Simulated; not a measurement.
# Br_i (9-fold void) in SrBr2 (Pnma), charge +1, part 2 of 2

Wanted: the geometry of Br_i (9-fold void) at charge +1 in SrBr2 (Pnma), and the states that it brings. We take a cell of 72 host atoms with 1 Br put in.

Plane-wave PAW DFT, PBEsol; relaxation and single points of a defect supercell at fixed charge in a uniform background.

So far: The starting structure; Relaxation, PBEsol.

## (2) Relaxation, PBEsol (continued)

Level of this step: plane-wave PAW DFT, PBEsol; relaxation of all atoms of a defect supercell at fixed charge in a uniform background; PAW set soft_1.

The steps of the relaxation:

```csv
step,energy less that of the first step (eV),largest force component (eV/Å)
1,0.0000,0.4197
2,-0.5129,0.1870
3,-0.5787,0.1115
4,-0.6014,0.0671
5,-0.6045,0.1773
6,-0.6329,0.0624
7,-0.6319,0.1108
8,-0.6393,0.0234
9,-0.6396,0.0253
10,-0.6399,0.0124
```

Relaxation step 7 was tried and not accepted.

The atoms that moved most (Å, from the sites as typed, ahead of the random displacement, the mean shift of all atoms taken out):

| atom | dx | dy | dz | length |
| --- | --- | --- | --- | --- |
| Br73 | 0.217 | -0.068 | -0.242 | 0.332 |
| Br53 | -0.022 | 0.267 | -0.159 | 0.311 |
| Br48 | 0.027 | -0.180 | 0.152 | 0.237 |
| Sr61 | 0.063 | -0.014 | 0.168 | 0.180 |
| Sr26 | 0.015 | -0.051 | 0.171 | 0.179 |
| Sr3 | -0.039 | 0.119 | -0.120 | 0.173 |
| Sr51 | 0.083 | 0.112 | -0.089 | 0.165 |
| Sr39 | -0.025 | -0.114 | 0.106 | 0.158 |

The largest force component ends at 0.0124 eV/Å, within the tolerance of 0.02 eV/Å. The energy fell by 0.64 eV, counted from the randomly displaced start.

Neighbours of Br73 at the end:

```csv
atom,distance (Å)
Br29,2.921
Br57,3.028
Br72,3.105
Br55,3.132
Sr26,3.216
Br53,3.275
Sr50,3.360
Br48,3.376
```

## (3) Single point on the relaxed structure

Defect states can disperse in a cell of this size, so the energy is taken again at a 2×2×2 shifted mesh, on the relaxed structure. This run also reports how far each state near the gap is spread, and the spin density at the nuclei.

The sampling is now a 2×2×2 shifted mesh.

Input file qp1_M2.point/input.yaml:

```yaml
crystal:
  checkpoint: "../qp1_M2.relax.run"
  host: checkpoint
total_charge: 1
basis:
  ecutwfc: 420
  xc_grid: 2
hamiltonian:
  xc: pbesol
  pseudopotentials: { kind: paw, paw: { folder: soft_1 }, xc_functional: pbe }
kpoints:
  mp_grid: { grid: [2, 2, 2], shift: [0.5, 0.5, 0.5] }
magnetization:
  spin_polarized: true
  initial_magnetization: 2
  spin_locking: { lock_magnetization: hard }
scf:
  occupations: { method: fermi_dirac, width: 0.01 }
  max_iter: 60
output:
  forces: true
  eigenvalues: true
  charged_corrections:
    epsilon: [3.26, 3.26, 3.29]
    static_epsilon: [6.43, 6.55, 6.35]
    defect_position: [0.345408, 0.75, 0.435456]
  eigenstates: { localisation: true }
  populations: true
  efg: {}
checkpoint:
  read: "../qp1_M2.relax.run"
  write: "../qp1_M2.point.run"
  compress: false
  write_wavefunctions: false
  write_every: 100000
```

Command:

```bash
$ dft run input.yaml --threads 4 --pin off --max-ram 15073MiB --backend cpu --events-out ev --progress --plain --runs-dir out
```

Numbers of over 12 decimals in the logs are rounded to 6 here.

The program printed:

```text
[...]
crystal.checkpoint: the structure is that of <dir>, a `relax` run, at its step 10: its result, under pbesol at a charge of 1 e; 73 atoms read, 0 with a starting moment; crystal.structure_sha256 for this input is
Sr: output.efg is read without spin–orbit coupling, which moves field gradients at and beside such atoms by some per cent and up to a factor of two; PAW files take it under magnetization.noncollinear and magnetization.spin_orbit
[...]
Crystal: 73 atoms, lattice volume = 2431.172 Å³
Basis set: ecut = 420 eV, 47533 PW (Γ), exchange–correlation on 160×192×216 points (8 copies of the dense FFT grid, shifted against one another)
Bands: 365, of which v1, the nominal top of the filled ones, is band 291 counted from 1 (290 counted from 0)
Symmetry: 1 space group operations
[...]
k-points: 4 of 8 (time reversal used)
[...]
Stability of the state it starts from, as read at its close in the collinear treatment: not read negative (Ritz values of 1 − χ₀K, real part plus size of imaginary part, from 0.99 to 1.5, by its mixing steps under no symmetry); [...]
Starting moments: Σ|m| = 2 μB on 73 of 73 sites; this step starts from the density that it was given
[...]
iter 1 solved again at ethr=9.80e-8 eV; its pass at ethr=3.10e-3 eV (dr2=5.71e-4 eV) is discarded
[...]
SCF iter   5: F=-218057.684107 eV  HF=-218057.684107 eV  |F-HF|=2.68e-9  |Δ(HF+E_count)|=   1.87e-8  Δρ=2.97e-7 (↑2.82e-7 ↓2.97e-7)  dr2=9.55e-9  dr2_m=2.49e-10  M=2.000 μB ∫|m|=2.104 μB  ethr=1.65e-11  ⟨swp⟩=3.5  Hψ=8000  notcnv=0
SCF 1 converged in 5 iterations: F = -218057.684107 eV  dr2 = 9.55e-9
[...]
SCF converged after 5 iterations
Magnetization: 2.0000 μB (292.0000 up, 290.0000 down)
Absolute magnetization: 2.0798 μB (∫|ρ↑−ρ↓|, with the PAW one-centre terms)
[...]
Per-site moments (μB) at R_I (Å): [(0.00017232, 1.258296), (2.403938794221463e-6, 1.253355), (0.000373947, 1.233875), [... 70 left out ...]
Free energy (F): -218057.684107 eV
[...]
Internal energy: -218057.684107 eV  (E = F + TS)
E sigma→0 (E₀):  -218057.684107 eV
Fermi energy:    3.170325 (↑ 5.410947, ↓ 3.144894) eV
[...]
--- Forces (eV/Å), atoms counted from 1 ---
  atom   1  Sr     0.00219480    -0.00069137    -0.00289225
  atom   2  Sr     0.00078200    -0.00160075     0.00434588
  [... 23 atoms left out ...]
  atom  26  Sr    -0.00266441    -0.00396043    -0.00214235
  [... 2 atoms left out ...]
  atom  29  Br    -0.00303772    -0.00303773    -0.00242401
  [... 18 atoms left out ...]
  atom  48  Br     0.00336067    -0.00050272    -0.00101052
  [... 1 atom left out ...]
  atom  50  Sr     0.00003049    -0.00150042     0.00492983
  [... 2 atoms left out ...]
  atom  53  Br     0.00717648    -0.00301796    -0.00042679
  [... 1 atom left out ...]
  atom  55  Br    -0.00337348    -0.00207627    -0.00054214
  [... 1 atom left out ...]
  atom  57  Br    -0.00556946    -0.00203496    -0.00040045
  [... 10 atoms left out ...]
  atom  68  Br     0.00150924    -0.00247590    -0.00097472
  [... 3 atoms left out ...]
  atom  72  Br     0.00337332     0.00556969     0.00666017
  atom  73  Br    -0.00019487     0.00953532    -0.00396936
  max |Σ_I F_I| component: 3.60e-5 eV/Å
--- PAW observables at the nuclei: V_zz in 10²¹ V/m², potentials from the cell's mean, atoms counted from 1 ---
  [... 50 lines on atoms farther from the defect left out ...]
  atom  26  Sr V_zz =    +2.562375   η = 0.9872   by run symmetry: allowed
            electrostatic potential = -5505.691394 V   contact ρ = 413722.910732 e/Å³   contact ρ_s (e/Å³): all electrons -0.064012, valence -0.063431
  [... 4 lines on atoms farther from the defect left out ...]
  atom  29  Br V_zz =   +25.476719   η = 0.2078   by run symmetry: allowed
[...]
atom  48  Br V_zz =    -3.787293   η = 0.2496   by run symmetry: allowed
[...]
atom  50  Sr V_zz =    -1.597989   η = 0.9393   by run symmetry: allowed
[...]
atom  53  Br V_zz =    +4.388741   η = 0.6364   by run symmetry: allowed
[...]
atom  55  Br V_zz =   +18.242349   η = 0.0654   by run symmetry: allowed
[...]
atom  57  Br V_zz =   +19.522999   η = 0.0434   by run symmetry: allowed
[...]
atom  68  Br V_zz =    +2.905378   η = 0.3599   by run symmetry: allowed
[...]
atom  72  Br V_zz =   +21.287870   η = 0.4222   by run symmetry: allowed
[...]
atom  73  Br V_zz =   -46.035094   η = 0.1151   by run symmetry: allowed
[...]
F Makov-Payne    = n/a  (the rows are of the electrons' constant alone; dft place-levels tells what screens the charge)
[...]
--- Band table (eV; the first three rows and the last of 8) ---
[...]
[... further k-points left out ...]
--- Löwdin populations: 73 sites ---
  site symbol       q [e]    m [muB]
     0     Sr      8.4059     0.0001
     1     Sr      8.4055    -0.0000
  [... 23 atoms left out ...]
    25     Sr      8.4092    -0.0012
  [... 2 atoms left out ...]
    28     Br      7.4758     0.2705
  [... 18 atoms left out ...]
    47     Br      7.6624     0.0202
  [... 1 atom left out ...]
    49     Sr      8.4097    -0.0012
  [... 2 atoms left out ...]
    52     Br      7.6639     0.0155
  [... 1 atom left out ...]
    54     Br      7.4908     0.2599
  [... 1 atom left out ...]
    56     Br      7.5047     0.2389
  [... 10 atoms left out ...]
    67     Br      7.6654     0.0140
  [... 3 atoms left out ...]
    71     Br      7.5347     0.2008
    72     Br      7.0575     0.8058
  spilling = 0.009613 (of n_electrons = 582.000000)
```

The job ended after 7.5 min (4 threads of Intel Xeon Platinum 8259CL at 2.50GHz (Skylake/Cascade Lake), shared host; peak memory 9.9 GiB; 30 min of CPU time).

The column dr2 measures how far the density is from self-consistency, as an energy; F and HF (Harris–Foulkes) agree once it is small.

Under PBEsol at a 2×2×2 shifted mesh the largest force component on this structure is 0.01 eV/Å.

From eigenstates.tsv, first k-point; energies on the run's zero. The participation number counts the atoms that a state is spread over, of 73; bands count from 0.

```
spin  band  energy (eV)  occupation  participation  largest share on  share
down   284        2.797        1.00           28.9              Br24   0.09
down   285        2.812        1.00           18.6              Br45   0.13
down   286        2.818        1.00           27.6               Br7   0.08
down   287        2.838        1.00           24.7              Br19   0.09
down   288        2.880        1.00           34.0              Br19   0.07
down   289        2.952        1.00           11.6              Br73   0.19
down   290        3.344        0.00            5.4              Br73   0.35
down   291        3.518        0.00            4.5              Br73   0.39
down   292        7.830        0.00           69.7              Sr50   0.03
down   293        7.970        0.00           58.6              Sr51   0.04
down   294        8.030        0.00           59.4              Sr52   0.03
  up   286        2.808        1.00           25.2              Br45   0.10
  up   287        2.823        1.00           26.7               Br7   0.09
  up   288        2.845        1.00           27.5              Br10   0.10
  up   289        2.885        1.00           33.5              Br60   0.06
  up   290        2.918        1.00           18.4              Br73   0.16
  up   291        2.991        1.00            7.5              Br73   0.28
  up   292        7.823        0.00           69.6              Sr50   0.03
  up   293        7.965        0.00           58.4              Sr51   0.04
  up   294        8.023        0.00           58.8              Sr52   0.03
  up   295        8.066        0.00           51.6              Sr28   0.05
  up   296        8.100        0.00           56.4              Sr51   0.04
```

Under PBEsol at the first k-point of a 2×2×2 shifted mesh, the highest filled state is spin up, spread over 8 of 73 atoms, and the lowest empty one, 0.35 eV above it, is spin down, spread over 5 of 73 atoms.

Löwdin populations of the atoms near the centre, and their excess over far atoms of the same element, which can also hold differences between inequivalent host sites (the log counts sites from 0):

```
atom  distance from the centre (Å)  electrons  excess
Br73                          0.33      7.058  -0.617
Br72                          2.91      7.535  -0.140
Br55                          3.11      7.491  -0.184
Sr26                          3.11      8.409   0.003
Br29                          3.16      7.476  -0.199
Sr50                          3.17      8.410   0.004
Br57                          3.22      7.505  -0.170
Br68                          3.28      7.665  -0.009
```

The largest moments in the atoms' spheres: Br73 0.69, Br55 0.23, Br29 0.23, Br57 0.20, Br72 0.18, Br30 0.02 μB.

Contact couplings A = (2/3) μ0 ge μB gN μN ρs / (2S h), for each element's most abundant magnetic isotope:

```csv
atom,isotope,distance from the centre (Å),contact spin density (e/Å³),A (MHz)
Br29,79Br,3.16,0.861,71.7
Br57,79Br,3.22,0.769,64.1
Br72,79Br,2.91,0.656,54.7
Br59,79Br,5.64,0.0724,6.0
Br30,79Br,6.65,0.0514,4.3
Br73,79Br,0.33,0.0485,4.0
Br35,79Br,5.59,0.0387,3.2
Br34,79Br,6.84,0.0320,2.7
Br55,79Br,3.11,0.0285,2.4
Br53,79Br,3.39,-0.0272,-2.3
```

From the caveats of place-levels on the PBEsol run of this state at a 2×2×2 shifted mesh, each cut to its opening words:

- charge +1 (2 μB): it parts from the run at its places by a charge that spreads by about 2 Å along one vector (1.9 Å or more is wide), by its potential at epsilon [3.26, 3.26, [...]
- charge +1 (2 μB): flagged: stability check not made

## (4) What came out

| Quantity | Value |
| --- | --- |
| charge | +1 |
| total moment | 2.00 μB, locked in the input |
| energy over the lowest state of this charge, uncorrected | 0.47 eV |
| energy gained in the first finished relaxation of this state as set up | 0.64 eV, from the start as set up |
| largest displacement from the places given at the start | 0.33 Å |
| neighbours of Br73 | Br 2.92, Br 3.03, Br 3.10, Br 3.13, Sr 3.22, Br 3.28 Å |
| correction by place-levels, image charge and alignment (PBEsol) | 0.31 eV |
| highest filled state at the first k-point | spin up, spread over 8 of 73 atoms |
| lowest empty state at the first k-point | 0.35 eV above it, spin down, spread over 5 of 73 atoms |
| largest moment in an atom's sphere | 0.69 μB on Br73 |
| largest contact hyperfine coupling | 72 MHz (79Br, Br29) |

What this shows: At charge +1 the cell relaxes by 0.64 eV from its start (a figure that depends in part on that start) in its first finished relaxation; after the last one (PBEsol) atoms stand up to 0.33 Å from the places given at the start; at the first k-point the highest filled state is spread over 8 of 73 atoms and the lowest empty one lies 0.35 eV above it. place-levels (PBEsol) holds charge +1 at 0 μB (lowest) and 2 μB (0.45 eV over the lowest), and puts (+1/0) at 0.49 eV above the valence top, with a gap of 4.42 eV. Another run of this charge, with another spin or start, lies 0.47 eV lower under PBEsol at a 2×2×2 shifted mesh, so this is not the ground state. The energy fell by 0.640 eV from the randomly displaced start; against the sites as typed, Br73 ends farthest off, by 0.33 Å, once the mean shift is taken out. Limits: PBEsol makes the gap too small and tends to spread out bound carriers.

[Logs are printed without paths, hosts, clocks, repeated set-up lines and the standing remarks that a program may print on its own settings, such as how far it seeks lower states.]

[Hosts, paths, dates, database ids (printed as entryN), source tags and the programs' standing remarks are cut or masked in the printed files.]

[A defect's name tells the site on which it was built; relaxed atoms can leave that site.]

[For some hosts the program warned that the k-mesh of the response run may be too coarse for force constants and the static dielectric constant; such warnings are not shown here.]
